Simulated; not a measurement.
## V_S in K2S (Fm-3m), charge +2

Aim: the structure, spin and electronic states of V_S in K2S (Fm-3m) with charge +2. The model is a cell of 384 host atoms with 1 S taken out.

Method: plane-wave PAW DFT, PBEsol; relaxation and single points of a defect supercell at fixed charge in a uniform background.

## (1) Set-up

The cell holds 383 atoms: 256 K and 127 S. Its edges and angles: a = 25.409 Å, b = 25.409 Å, c = 25.409 Å, α = 109.5°, β = 109.5°, γ = 109.5°. It derives from K2S (space group Fm-3m). Nearest the centre at fractional (0.500, 0.500, 0.500): K305 at 3.18 Å, K173 at 3.18 Å, K337 at 3.18 Å, K338 at 3.18 Å, K341 at 3.18 Å, K260 at 3.18 Å, K358 at 3.18 Å, K16 at 3.18 Å. The cell carries charge +2.

Screening for the image-charge correction: ε∞ = 3.16, ε0 = 6.15, computed on the host (DFPT, PBEsol).

The cell's shortest repeat is 25.4 Å.

## (2) The atoms on their starting sites, PBEsol

The cell holds 2 electrons fewer than the neutral one, with a uniform background that keeps it neutral on the whole.

qp2.ideal/input.yaml

```yaml
crystal:
  lattice:
    - [-7.334835, 7.334835, 7.334835]
    - [7.334835, -7.334835, 7.334835]
    - [7.334835, 7.334835, -7.334835]
  atoms:
    - { symbol: K, position: [0.0, 0.0, 0.25] }
    - { symbol: K, position: [0.0, 0.25, 0.0] }
    - { symbol: K, position: [0.0, 0.5, 0.75] }
    - { symbol: K, position: [0.0, 0.75, 0.5] }
    - { symbol: K, position: [0.25, 0.0, 0.0] }
    - { symbol: K, position: [0.25, 0.25, 0.75] }
    - { symbol: K, position: [0.25, 0.5, 0.5] }
    - { symbol: K, position: [0.25, 0.75, 0.25] }
    - { symbol: K, position: [0.5, 0.0, 0.75] }
    - { symbol: K, position: [0.5, 0.25, 0.5] }
    - { symbol: K, position: [0.5, 0.5, 0.25] }
    - { symbol: K, position: [0.5, 0.75, 0.0] }
    - { symbol: K, position: [0.75, 0.0, 0.5] }
    - { symbol: K, position: [0.75, 0.25, 0.25] }
    - { symbol: K, position: [0.75, 0.5, 0.0] }
    - { symbol: K, position: [0.75, 0.75, 0.75] }
    - { symbol: K, position: [0.0, 0.0, 0.75] }
    - { symbol: K, position: [0.0, 0.25, 0.5] }
    - { symbol: K, position: [0.0, 0.5, 0.25] }
    - { symbol: K, position: [0.0, 0.75, 0.0] }
    - { symbol: K, position: [0.25, 0.0, 0.5] }
    - { symbol: K, position: [0.25, 0.25, 0.25] }
    - { symbol: K, position: [0.25, 0.5, 0.0] }
    - { symbol: K, position: [0.25, 0.75, 0.75] }
    - { symbol: K, position: [0.5, 0.0, 0.25] }
    - { symbol: K, position: [0.5, 0.25, 0.0] }
    - { symbol: K, position: [0.5, 0.5, 0.75] }
    - { symbol: K, position: [0.5, 0.75, 0.5] }
    - { symbol: K, position: [0.75, 0.0, 0.0] }
    - { symbol: K, position: [0.75, 0.25, 0.75] }
    - { symbol: K, position: [0.75, 0.5, 0.5] }
    - { symbol: K, position: [0.75, 0.75, 0.25] }
    - { symbol: S, position: [0.0, 0.0, 0.0] }
    - { symbol: S, position: [0.0, 0.25, 0.75] }
    - { symbol: S, position: [0.0, 0.5, 0.5] }
    - { symbol: S, position: [0.0, 0.75, 0.25] }
    - { symbol: S, position: [0.25, 0.0, 0.75] }
    - { symbol: S, position: [0.25, 0.25, 0.5] }
    - { symbol: S, position: [0.25, 0.5, 0.25] }
    - { symbol: S, position: [0.25, 0.75, 0.0] }
    - { symbol: S, position: [0.5, 0.0, 0.5] }
    - { symbol: S, position: [0.5, 0.25, 0.25] }
    - { symbol: S, position: [0.5, 0.5, 0.0] }
    - { symbol: S, position: [0.5, 0.75, 0.75] }
    - { symbol: S, position: [0.75, 0.0, 0.25] }
    - { symbol: S, position: [0.75, 0.25, 0.0] }
    - { symbol: S, position: [0.75, 0.5, 0.75] }
    - { symbol: S, position: [0.75, 0.75, 0.5] }
  supercell: [2, 2, 2]
  defects: [{ vacancy: 368 }]
total_charge: 2
basis:
  ecutwfc: 420
  xc_grid: 2
hamiltonian:
  xc: pbesol
kpoints:
  mp_grid: { grid: [1, 1, 1] }
scf:
  occupations: { method: fermi_dirac, width: 0.01 }
  max_iter: 80
output:
  forces: true
  charged_corrections:
    epsilon: 3.16
    static_epsilon: 6.15
    defect_position: [0.5, 0.5, 0.5]
  eigenvalues: true
checkpoint:
  write: "../qp2.ideal.run"
  compress: false
  write_wavefunctions: false
  write_every: 100000
```

Started as:

```bash
$ dft run input.yaml --threads 32 --pin off --max-ram 131891MiB --backend cuda --events-out ev --progress --plain --runs-dir out
```

Numbers of over 12 decimals in the logs are rounded to 6 here.

Output:

```text
[... repeated set-up lines and file paths are left out, and long positions are rounded to six places ...]
Engine: dft, aarch64-unknown-linux-gnu
Pseudopotentials: kind: paw
Pseudopotential: K, paw, valence charge 9, recommended cutoff 420 eV (normal), K.paw
Pseudopotential: S, paw, valence charge 6, recommended cutoff 420 eV (normal), S.paw
Functional definition: PBEsol
  exchange = pbesol_x
  correlation = pbesol_c
device memory: the entry about to start is reckoned to put 50.2 GiB on a device that reports 182.5 GiB free
GPU FFT provider: cuFFT
GPU libraries: cuBLAS 13.8.1, cuFFT 12.4.0, cuSOLVER 12.3.2
GPU matrix products: emulated (plane waves: as basis.precision tells), large ones in fixed point in workspaces of 1.00 GiB
Crystal: 383 atoms, lattice volume = 12627.606 Å³
Basis set: ecut = 420 eV, 246617 PW (Γ), exchange–correlation on 360×360×360 points (8 copies of the dense FFT grid, shifted against one another)
Bands: 1915, of which v1, the nominal top of the filled ones, is band 1532 counted from 1 (1531 counted from 0)
Symmetry: 48 space group operations
Space group: Im-3m (ITA 229), of the structure as read, at distance tolerance 2.3e-4 Å
k-points: 1
Non-local potential: K, projectors of the file, l = 0: 3, l = 1: 2, l = 2: 2
Non-local potential: S, projectors of the file, l = 0: 2, l = 1: 2, l = 2: 2
PAW form: soft (Blöchl's): semilocal exchange-correlation on the pseudo side does not see the compensation charge
PAW frozen core: K, regenerated for the run's functional, and the local potential with it (the file was generated under x = pbe(κ = 0.804, μ = 0.219515), c = pbe(β = 0.066725))
PAW frozen core: S, regenerated for the run's functional, and the local potential with it (the file was generated under x = pbe(κ = 0.804, μ = 0.219515), c = pbe(β = 0.066725))
PAW one-centre angular grid: K, 110 points (default); XC on 64 Gauss nodes
PAW one-centre angular grid: S, 110 points (default); XC on 64 Gauss nodes
Initial density: superposition of atomic densities (neutral atoms scaled as one to the charged cell's electrons: chi_scale 0, normalization atom), corrected by the library's trained network
Initial wavefunctions: pseudopotential atomic-orbital guess
GPU buffer pool allocated for 5832000 grid points (all kernels)
GPU transforms: local potential and band sums: pruned to the plane-wave sphere, on 180×180×180
GPU projectors: on the FFT box's points about the atoms, with room for 2628215 of them (16 bands a pass); [...]
Functional: x = pbesol(κ = 0.804, μ = 0.123457), c = pbesol(β = 0.046)
SCF iter   1: F=—  HF=-500903.790310 eV  |Δ(HF+E_count)|=         —  Δρ=2.64e-3  dr2=4.76e0  Hψ=8033
preconditioner: auto → Resta (q_TF=auto, 2.155 Å⁻¹)  ε∞=2.5  [insulator: Δε(μ)=1.208 eV  Ē_g=13.605 eV  σ=0.010 eV  W_gap=1.00  n_scr=2122 (ndim 8)  ℏωp=16.7 eV  f_vac=0.131  D(μ)=0.00/eV (n_scr^D=0)  ε∞_Penn≈2.5]
SCF iter   2: F=—  HF=-500902.485174 eV  |Δ(HF+E_count)|=    1.31e0  Δρ=1.34e-3  dr2=8.83e-1  Hψ=3495
SCF iter   3: F=—  HF=-500902.871776 eV  |Δ(HF+E_count)|=   3.87e-1  Δρ=1.80e-3  dr2=7.75e0  Hψ=7860  recentre
automatic band count: iteration 3 solves 1776 bands in place of 1915: the levels show a gap, and the empty bands left out lie too high to hold charge; the band table lists the bands solved (type scf.n_extra_bands for more)
automatic band count: iteration 3 solves 1915 bands in place of 1776: the fill leaves degenerate levels part filled, so the SCF keeps every band
SCF iter   4: F=—  HF=-500902.408807 eV  |Δ(HF+E_count)|=   4.63e-1  Δρ=7.33e-4  dr2=7.24e-1  Hψ=3492
SCF iter   5: F=—  HF=-500902.347011 eV  |Δ(HF+E_count)|=   6.18e-2  Δρ=4.53e-4  dr2=3.82e-1  Hψ=1927
SCF iter   6: F=—  HF=-500902.444211 eV  |Δ(HF+E_count)|=   9.72e-2  Δρ=1.58e-3  dr2=6.03e0  Hψ=2822  recentre
SCF iter   7: F=—  HF=-500902.361835 eV  |Δ(HF+E_count)|=   8.24e-2  Δρ=1.17e-3  dr2=3.30e0  Hψ=1546
SCF iter   8: F=—  HF=-500902.392917 eV  |Δ(HF+E_count)|=   3.11e-2  Δρ=5.10e-4  dr2=6.39e-1  Hψ=3486
SCF iter   9: F=—  HF=-500902.363885 eV  |Δ(HF+E_count)|=   2.90e-2  Δρ=4.59e-4  dr2=5.06e-1  Hψ=1545
SCF iter  10: F=—  HF=-500902.350824 eV  |Δ(HF+E_count)|=   1.31e-2  Δρ=4.03e-4  dr2=3.89e-1  Hψ=1539
SCF iter  11: F=—  HF=-500902.339080 eV  |Δ(HF+E_count)|=   1.17e-2  Δρ=1.60e-4  dr2=6.16e-2  Hψ=1545
SCF iter  12: F=—  HF=-500902.340052 eV  |Δ(HF+E_count)|=   9.72e-4  Δρ=1.16e-4  dr2=3.20e-2  Hψ=1540
SCF iter  13: F=—  HF=-500902.334978 eV  |Δ(HF+E_count)|=   5.07e-3  Δρ=2.39e-5  dr2=1.34e-3  Hψ=1539
SCF iter  14: F=—  HF=-500902.335042 eV  |Δ(HF+E_count)|=   6.43e-5  Δρ=4.59e-5  dr2=5.09e-3  Hψ=1540
SCF iter  15: F=—  HF=-500902.334972 eV  |Δ(HF+E_count)|=   7.01e-5  Δρ=1.17e-5  dr2=3.36e-4  Hψ=1539
SCF iter  16: F=—  HF=-500902.337093 eV  |Δ(HF+E_count)|=   2.12e-3  Δρ=1.06e-6  dr2=2.61e-6  Hψ=1915
SCF iter  17: F=—  HF=-500902.337111 eV  |Δ(HF+E_count)|=   1.77e-5  Δρ=4.30e-7  dr2=3.24e-7  Hψ=1921
SCF iter  18: F=-500902.337111 eV  HF=-500902.337111 eV  |Δ(HF+E_count)|=  2.33e-10  Δρ=1.13e-7  dr2=1.78e-8  Hψ=12613
SCF 1 converged in 18 iterations: F = -500902.337111 eV  dr2 = 1.78e-8
  greatest PAW one-centre occupation: 0.987 electrons in one spin orbital (limit 2), on the K atom at site 357 (counted from 0), in its partial waves of l = 0
SCF converged after 18 iterations
Free energy (F): -500902.337111 eV
Harris-Foulkes:  -500902.337111 eV  (|F-HF|=1.27e-8)
Internal energy: -500902.304686 eV  (E = F + TS)
E sigma→0 (E₀):  -500902.320898 eV
Entropy (-TS):   -0.032425 eV (-0.085 meV/atom)
Fermi energy:    2.822674 eV
--- Per-component energies (eV) ---
  E_band       = -28458.054570
  E_kinetic    = 78616.505391
  E_local      = -173970.264724  (includes V_loc(G=0)·N_el)
  E_nonlocal   = 7103.330217
  E_hartree    = 60536.949648
  E_xc         = -46468.662434
  E_vxc        = -53118.786726  (∫ρ·V_xc dr)
  E_paw        = -269213.115817  (= ΣΔE_a)
  E_vpaw       = -8162.739550  (= ΣTr[D̂ρ^β])
  E_aug_tail   = -0.000555  (compensation charges beyond the density's cutoff)
  E_ewald      = -157542.532573
  E_core_change = 35.486162  (= ΣΔE_core)
  E_smearing   = -0.032425  (= −TS)
  E_closure    = -0.000000  (closes the sum)
  E_deformation_potential = 20.806357  (in the stress; not in F)
  Σ components = -500902.337111   (vs F -500902.337111, Δ=0.00e0)
--- Forces (eV/Å), atoms counted from 1 ---
  atom   1  K     -0.00701106    -0.00701106    -0.01381238
  atom   2  K     -0.00701106    -0.01381238    -0.00701106
  [... 4 atoms left out ...]
  [... 377 more lines of this table ...]
  max |Σ_I F_I| component: 7.22e-16 eV/Å
--- Charged-cell corrections in eV (Makov–Payne, q = +2.000 e, ε = 3.160 of the electrons, 6.150 with the ions) ---
  F (periodic)     = -500902.337111  (uncorrected; the corrections below are reported, never added to it)
  E_corr1          = +1.130458  (monopole, q²α_M/2εL)
  F Makov-Payne    = n/a  (the rows are of the electrons' constant alone; dft place-levels tells what screens the charge)
  no potential alignment in this run, which stands beside a crystal: run the host's input off dft write-host-input, and read the two finished runs by dft place-levels (neither reads a slab, a wire or a sheet, whose cell leaves a vacuum)
--- Band table (eV) ---
  k-point 0: bands = ["-27.7274", "-27.7107", "-27.7107", "-27.7107", "-27.6942", "-27.6942", "-27.6942", "-27.6782", "-26.5294", [... rest cut ...]
```

Wall time 12 s (1 × NVIDIA GB200 with 32 threads of Arm Neoverse V2, shared host); peak memory 3.4 GiB.

The column dr2 measures how far the density is from self-consistency, as an energy; F and HF (Harris–Foulkes) agree once it is small.

## (3) Relaxing the atoms

Random displacements of about 0.05 Å break the site symmetry at the start, so that the relaxation can reach a distorted minimum if there is one.

qp2.relax/input.yaml, as its differences from qp2.ideal/input.yaml of step 2:

```diff
@@ -65,3 +65,3 @@
 scf:
-  occupations: { method: fermi_dirac, width: 0.01 }
+  occupations: { method: fixed }
   max_iter: 80
@@ -73,7 +73,10 @@
     defect_position: [0.5, 0.5, 0.5]
-  eigenvalues: true
+relax:
+  f_tol: 0.02
+  max_steps: 60
+  random_displacement: { amplitude: 0.05, seed: 19 }
 checkpoint:
-  write: "../qp2.ideal.run"
+  write: "../qp2.relax.run"
   compress: false
-  write_wavefunctions: false
+  write_wavefunctions: true
   write_every: 100000
```

Output:

```text
[... repeated set-up lines and file paths are left out, and long positions are rounded to six places ...]
Engine: dft, aarch64-unknown-linux-gnu
Pseudopotentials: kind: paw
Pseudopotential: K, paw, valence charge 9, recommended cutoff 420 eV (normal), K.paw
Pseudopotential: S, paw, valence charge 6, recommended cutoff 420 eV (normal), S.paw
Functional definition: PBEsol
  exchange = pbesol_x
  correlation = pbesol_c
device memory: the entry about to start is reckoned to put 49.3 GiB on a device that reports 182.5 GiB free
GPU FFT provider: cuFFT
GPU libraries: cuBLAS 13.8.1, cuFFT 12.4.0, cuSOLVER 12.3.2
GPU matrix products: emulated (plane waves: as basis.precision tells), large ones in fixed point in workspaces of 1.00 GiB
Crystal: 383 atoms, lattice volume = 12627.606 Å³
Basis set: ecut = 420 eV, 246617 PW (Γ), exchange–correlation on 360×360×360 points (8 copies of the dense FFT grid, shifted against one another)
Bands: 1915, of which v1, the nominal top of the filled ones, is band 1532 counted from 1 (1531 counted from 0)
Symmetry: 1 space group operations
k-points: 1
Non-local potential: K, projectors of the file, l = 0: 3, l = 1: 2, l = 2: 2
Non-local potential: S, projectors of the file, l = 0: 2, l = 1: 2, l = 2: 2
PAW form: soft (Blöchl's): semilocal exchange-correlation on the pseudo side does not see the compensation charge
PAW frozen core: K, regenerated for the run's functional, and the local potential with it (the file was generated under x = pbe(κ = 0.804, μ = 0.219515), c = pbe(β = 0.066725))
PAW frozen core: S, regenerated for the run's functional, and the local potential with it (the file was generated under x = pbe(κ = 0.804, μ = 0.219515), c = pbe(β = 0.066725))
PAW one-centre angular grid: K, 110 points (default); XC on 64 Gauss nodes
PAW one-centre angular grid: S, 110 points (default); XC on 64 Gauss nodes
Initial density: superposition of atomic densities (neutral atoms scaled as one to the charged cell's electrons: chi_scale 0, normalization atom), corrected by the library's trained network
Initial wavefunctions: pseudopotential atomic-orbital guess
GPU buffer pool allocated for 5832000 grid points (all kernels)
GPU transforms: local potential and band sums: pruned to the plane-wave sphere, on 180×180×180
GPU projectors: on the FFT box's points about the atoms, with room for 2628215 of them (16 bands a pass); [...]
Functional: x = pbesol(κ = 0.804, μ = 0.123457), c = pbesol(β = 0.046)
SCF iter   1: F=—  HF=-500902.605097 eV  |Δ(HF+E_count)|=         —  Δρ=2.64e-3  dr2=4.74e0  Hψ=5760
preconditioner: auto → Resta (q_TF=auto, 2.155 Å⁻¹)  ε∞=2.5  [insulator: Δε(μ)=1.182 eV  Ē_g=13.838 eV  n_scr=2122 (ndim 8)  ℏωp=16.7 eV  f_vac=0.132  ε∞_Penn≈2.5]
SCF iter   2: F=—  HF=-500901.432136 eV  |Δ(HF+E_count)|=    1.17e0  Δρ=1.34e-3  dr2=8.51e-1  Hψ=3328
SCF iter   3: F=—  HF=-500901.826262 eV  |Δ(HF+E_count)|=   3.94e-1  Δρ=2.88e-3  dr2=1.15e1  Hψ=3245  recentre
SCF iter   4: F=—  HF=-500901.316841 eV  |Δ(HF+E_count)|=   5.09e-1  Δρ=7.69e-4  dr2=5.19e-1  Hψ=3334
SCF iter   5: F=—  HF=-500901.395097 eV  |Δ(HF+E_count)|=   7.83e-2  Δρ=2.22e-3  dr2=8.02e0  Hψ=1924  recentre
SCF iter   6: F=—  HF=-500901.323709 eV  |Δ(HF+E_count)|=   7.14e-2  Δρ=2.35e-3  dr2=7.97e0  Hψ=1539
SCF iter   7: F=—  HF=-500901.311071 eV  |Δ(HF+E_count)|=   1.26e-2  Δρ=5.39e-4  dr2=4.59e-1  Hψ=1541
SCF iter   8: F=—  HF=-500901.294413 eV  |Δ(HF+E_count)|=   1.67e-2  Δρ=2.07e-3  dr2=7.07e0  Hψ=1542  recentre
SCF iter   9: F=—  HF=-500901.290850 eV  |Δ(HF+E_count)|=   3.56e-3  Δρ=4.51e-4  dr2=1.79e-1  Hψ=1539
SCF iter  10: F=—  HF=-500901.423789 eV  |Δ(HF+E_count)|=   1.33e-1  Δρ=2.98e-3  dr2=1.08e1  Hψ=1924  recentre
[...]
SCF iter  71: F=—  HF=-500901.303966 eV  |Δ(HF+E_count)|=   3.14e-2  Δρ=2.62e-3  dr2=9.25e0  Hψ=1544  recentre
SCF iter  72: F=—  HF=-500901.274160 eV  |Δ(HF+E_count)|=   2.98e-2  Δρ=3.62e-4  dr2=2.88e-1  Hψ=1591
SCF iter  73: F=—  HF=-500901.308506 eV  |Δ(HF+E_count)|=   3.43e-2  Δρ=2.24e-3  dr2=7.87e0  Hψ=1544  recentre
SCF iter  74: F=—  HF=-500901.286643 eV  |Δ(HF+E_count)|=   2.19e-2  Δρ=2.05e-3  dr2=7.23e0  Hψ=1539
SCF iter  75: F=—  HF=-500901.276854 eV  |Δ(HF+E_count)|=   9.79e-3  Δρ=3.63e-4  dr2=2.88e-1  Hψ=1539
SCF iter  76: F=—  HF=-500901.283480 eV  |Δ(HF+E_count)|=   6.63e-3  Δρ=2.04e-3  dr2=7.16e0  Hψ=1539  recentre
SCF iter  77: F=—  HF=-500901.283976 eV  |Δ(HF+E_count)|=   4.96e-4  Δρ=1.93e-3  dr2=6.58e0  Hψ=1539
SCF iter  78: F=—  HF=-500901.271189 eV  |Δ(HF+E_count)|=   1.28e-2  Δρ=3.64e-4  dr2=2.88e-1  Hψ=3458
SCF iter  79: F=—  HF=-500901.276717 eV  |Δ(HF+E_count)|=   5.53e-3  Δρ=2.34e-3  dr2=8.19e0  Hψ=3461  recentre
SCF iter  80: F=—  HF=-500901.294830 eV  |Δ(HF+E_count)|=   1.81e-2  Δρ=2.16e-3  dr2=7.57e0  Hψ=3538
Error: did not converge after 80 iterations: dr2 = 7.57e0 (threshold 1.00e-5), under the density mixer `msr1`, which `scf.mixing.algorithm: auto` chose by the deck's other keys (type `scf.mixing.algorithm: msr1` to keep it); [...]
```

Wall time 18 s (1 × NVIDIA GB200 with 32 threads); peak memory 2.9 GiB.

Residual by cycle:

cycle, log10 residual and a bar from the least value:
```
        1        0.7 ########################
        8        0.8 ###########################
       15        1.0 ##############################
       23        0.9 #############################
       30       -0.5 
       37        0.9 #############################
       44       -0.6 
       51       -0.5 #
       58        0.8 ###########################
       66        0.8 ###########################
       73        0.9 ############################
       80        0.9 ############################
```

The run stopped without converging, so none of its numbers is a property of the system.

After 80 cycles the residual stands at 7.6, against 6.8 at cycle 41 and a least value of 0.16. The cap of 80 cycles in the input ended the loop.

The program's message: “Error: did not converge after 80 iterations: dr2 = 7.57e0 (threshold 1.00e-5), under the density mixer `msr1`, which `scf.mixing.algorithm: auto` chose by the deck's other keys (type `scf.mixing.algor …”

(Continued in part 2 of 2.)

[Logs are printed without paths, hosts, clocks, repeated set-up lines and the standing remarks that a program may print on its own settings, such as how far it seeks lower states.]

[Hosts, paths, dates, database ids (printed as entryN), source tags and the programs' standing remarks are cut or masked in the printed files.]

[A defect's name tells the site on which it was built; relaxed atoms can leave that site.]

[For some hosts the program warned that the k-mesh of the response run may be too coarse for force constants and the static dielectric constant; such warnings are not shown here.]
